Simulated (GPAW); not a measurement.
# NaF (Villiaumite): plasmons and their dispersion

Aim: the loss function of NaF (Villiaumite) against energy and momentum transfer, as electron energy-loss or inelastic X-ray scattering sees it.

Main program and level: GPAW 26.7.0; DFT, LDA, plane-wave PAW (GPAW data sets), scalar-relativistic, RPA, finite momentum transfer.

Most raw output is cut from this account.

**1. The starting structure**

The structure is cubic, space group Fm-3m (No. 225). Conventional cell: a = 4.640 Å, b = 4.640 Å, c = 4.640 Å, α = 90.00°, β = 90.00°, γ = 90.00°. Na has 6 F at 2.32 Å nearest. Nearest to F lie 6 Na at 2.32 Å. Farther neighbours and most contacts between anions are not listed.

**2. Ground state**

The self-consistent density comes first; it also tells whether there is a gap, which decides the occupations and the need for a Drude term.

This step: DFT, LDA, plane-wave PAW (GPAW data sets), scalar-relativistic, ground state (GPAW 26.7.0).

The input, gs.py:

```python
from ase import Atoms
from ase.dft.bandgap import bandgap
from gpaw import GPAW, PW, FermiDirac

atoms = Atoms(['Na', 'F'],
              cell=[[0.000000000000, 2.320000000000, 2.320000000000],
                    [2.320000000000, 0.000000000000, 2.320000000000],
                    [2.320000000000, 2.320000000000, 0.000000000000]],
              scaled_positions=[[0.000000000000, 0.000000000000, 0.000000000000],
                                [0.500000000000, 0.500000000000, 0.500000000000]],
              pbc=[True, True, True])
atoms.calc = GPAW(mode=PW(400), xc='LDA', kpts={'size': (8, 8, 8), 'gamma': True},
                  occupations=FermiDirac(0.05), maxiter=150, txt='gs.txt')
print('energy (eV)', atoms.get_potential_energy())
print('Fermi level (eV)', atoms.calc.get_fermi_level())
print('valence electrons', atoms.calc.get_number_of_electrons())
print('gap (eV)', bandgap(atoms.calc, output=None)[0])
print('direct gap (eV)', bandgap(atoms.calc, direct=True, output=None)[0])
atoms.calc.write('gs.gpw')
```

On the command line:

```sh
$ OMP_NUM_THREADS=1 python gs.py
```

Elapsed: 3.1 s, on 1 thread of Arm Neoverse V2, shared host; peak memory 0.12 GiB.

Numbers from this step:

```
energy                 : -8.154 eV
Fermi energy           : -0.2043 eV
gap on the k-mesh      : 5.912 eV
direct gap on the mesh : 5.912 eV
electrons              : 14
```

There is a gap, 5.91 eV on this mesh (points off the mesh can give less).

**3. Bands for the response**

The response needs many more empty bands than the density does.

This step: DFT, LDA, plane-wave PAW (GPAW data sets), scalar-relativistic, bands at fixed density (GPAW 26.7.0).

The input, nscf.py:

```python
from ase.dft.bandgap import bandgap
from gpaw import GPAW, FermiDirac

calc = GPAW('gs.gpw').fixed_density(kpts={'size': (16, 16, 16), 'gamma': True}, nbands=28, convergence={'bands': 22},
                                    occupations=FermiDirac(0.001), txt='nscf.txt')
print('gap (eV)', bandgap(calc, output=None)[0])
print('direct gap (eV)', bandgap(calc, direct=True, output=None)[0])
print('top band over the Fermi level (eV)', min(calc.get_eigenvalues(kpt=k)[21] for k in range(len(calc.get_ibz_k_points()))) - calc.get_fermi_level())
calc.write('full.gpw', mode='all')
```

On the command line:

```sh
$ OMP_NUM_THREADS=1 python nscf.py
```

Run time: 21 s. Hardware: 1 thread; peak memory 0.17 GiB.

**4. Loss at finite momentum**

The inverse dielectric function at finite momentum is what electrons and inelastic X-rays measure.

This step: DFT, LDA, plane-wave PAW (GPAW data sets), scalar-relativistic, RPA, finite momentum transfer (GPAW 26.7.0).

The input, eels.py:

```python
import numpy as np
from gpaw.response.df import DielectricFunction

df = DielectricFunction('full.gpw', frequencies={'type': 'nonlinear', 'domega0': 0.03, 'omega2': 8},
                        ecut=50,
                        eta=0.1,
                        nbands=22,
                        txt='df.txt')
for i, q_c in enumerate([[0.0625000000, 0.0625000000, 0.0625000000], [0.1250000000, 0.1250000000, 0.1250000000], [0.1875000000, 0.1875000000, 0.1875000000], [0.3750000000, 0.3750000000, 0.3750000000], [0.5000000000, 0.5000000000, 0.5000000000]]):
    df.get_eels_spectrum(xc='RPA', q_c=np.array(q_c), filename=f'eels_{i}.csv')
```

On the command line:

```sh
$ OMP_NUM_THREADS=1 python eels.py
```

Wall time 31 s (1 thread); peak memory 0.2 GiB.

Numbers from this step:

- centre of weight of the strongest loss peak in the window: 20.79 eV

The loss function −Im 1/ε(q,E) has structure finer than the step of the table below, so its rows give means over 1 eV, whole bins alone (the curve runs from 0 to 29.9 eV). Peaks (eV: height): q = 0.15 Å⁻¹ 11.2: 0.326, 14.5: 0.547, 20.6: 0.946, 24.3: 0.549; q = 0.29 Å⁻¹ 11.3: 0.338, 14.4: 0.556, 20.6: 0.903, 24.3: 0.523; q = 0.44 Å⁻¹ 11.3: 0.317, 14.4: 0.535, 20.6: 0.830, 24.3: 0.486; q = 0.88 Å⁻¹ 13.7: 0.405, 14.7: 0.373, 21.1: 0.607; q = 1.17 Å⁻¹ 13.4: 0.335, 15.1: 0.314, 21.2: 0.499.

The momentum lies along (0.58, 0.58, 0.58). Table of loss function −Im 1/ε(q,E) by energy loss; means over each step:

```
energy loss (eV)  q = 0.15 Å⁻¹  q = 0.29 Å⁻¹  q = 0.44 Å⁻¹  q = 0.88 Å⁻¹  q = 1.17 Å⁻¹
               1        3.6e-4        3.5e-4        3.2e-4        2.4e-4        1.8e-4
               2        7.7e-4        7.3e-4        6.8e-4        5.0e-4        3.7e-4
               3       0.00130       0.00123       0.00113        8.0e-4        5.9e-4
               4       0.00212       0.00198       0.00180       0.00121        8.7e-4
               5       0.00407       0.00361       0.00309       0.00184       0.00127
               6        0.0367        0.0261        0.0137       0.00346       0.00204
               7         0.105        0.0984        0.0856        0.0182       0.00534
               8         0.153         0.146         0.139        0.0836        0.0348
               9         0.175         0.170         0.164         0.129        0.0796
              10         0.205         0.200         0.192         0.157         0.121
              11         0.290         0.280         0.264         0.195         0.149
              12         0.256         0.255         0.249         0.215         0.170
              13         0.197         0.206         0.215         0.248         0.230
              14         0.475         0.474         0.466         0.355         0.270
              15         0.470         0.460         0.436         0.352         0.293
              16         0.420         0.411         0.389         0.308         0.244
              17         0.392         0.380         0.360         0.272         0.211
              18         0.337         0.331         0.320         0.265         0.207
              19         0.375         0.368         0.355         0.295         0.244
              20         0.630         0.601         0.558         0.432         0.353
              21         0.707         0.700         0.685         0.558         0.456
              22         0.535         0.538         0.541         0.505         0.438
              23         0.437         0.427         0.418         0.388         0.354
              24         0.491         0.480         0.463         0.394         0.345
              25         0.349         0.349         0.350         0.326         0.291
              26         0.292         0.292         0.292         0.272         0.242
              27         0.259         0.256         0.253         0.236         0.222
              28         0.248         0.248         0.248         0.241         0.226
              29         0.315         0.315         0.315         0.309         0.296
```

**5. Summary of results**

```
centre of weight of the strongest loss peak in the window (loss at finite momentum, q = 0.15 per Å) : 20.8 eV
```

In words: At q = 0.15 Å⁻¹ the loss function has distinct maxima near 14.5 eV, 16.4 eV, 20.5 eV and 24.3 eV. Loss at finite momentum: the centre of weight of the main loss peak, taken over the points above half height, moves from 20.8 eV at q = 0.15 Å⁻¹ to 21.3 eV at 0.44 Å⁻¹. Heights and fine structure depend on the k-mesh and the broadening typed. The window ends at 30 eV, and stronger loss can lie above it. Excitons are missing, and the LDA gap sets the onset of loss too low as a rule.

[Machine, clock and banner lines and Python warnings are left out of the logs.]

[Logs are printed without paths, hosts, clocks, repeated set-up lines and the standing remarks that a program may print on its own settings, such as how far it seeks lower states.]

[Hosts, paths, dates, database ids (printed as entryN), source tags and the programs' standing remarks are cut or masked in the printed files.]
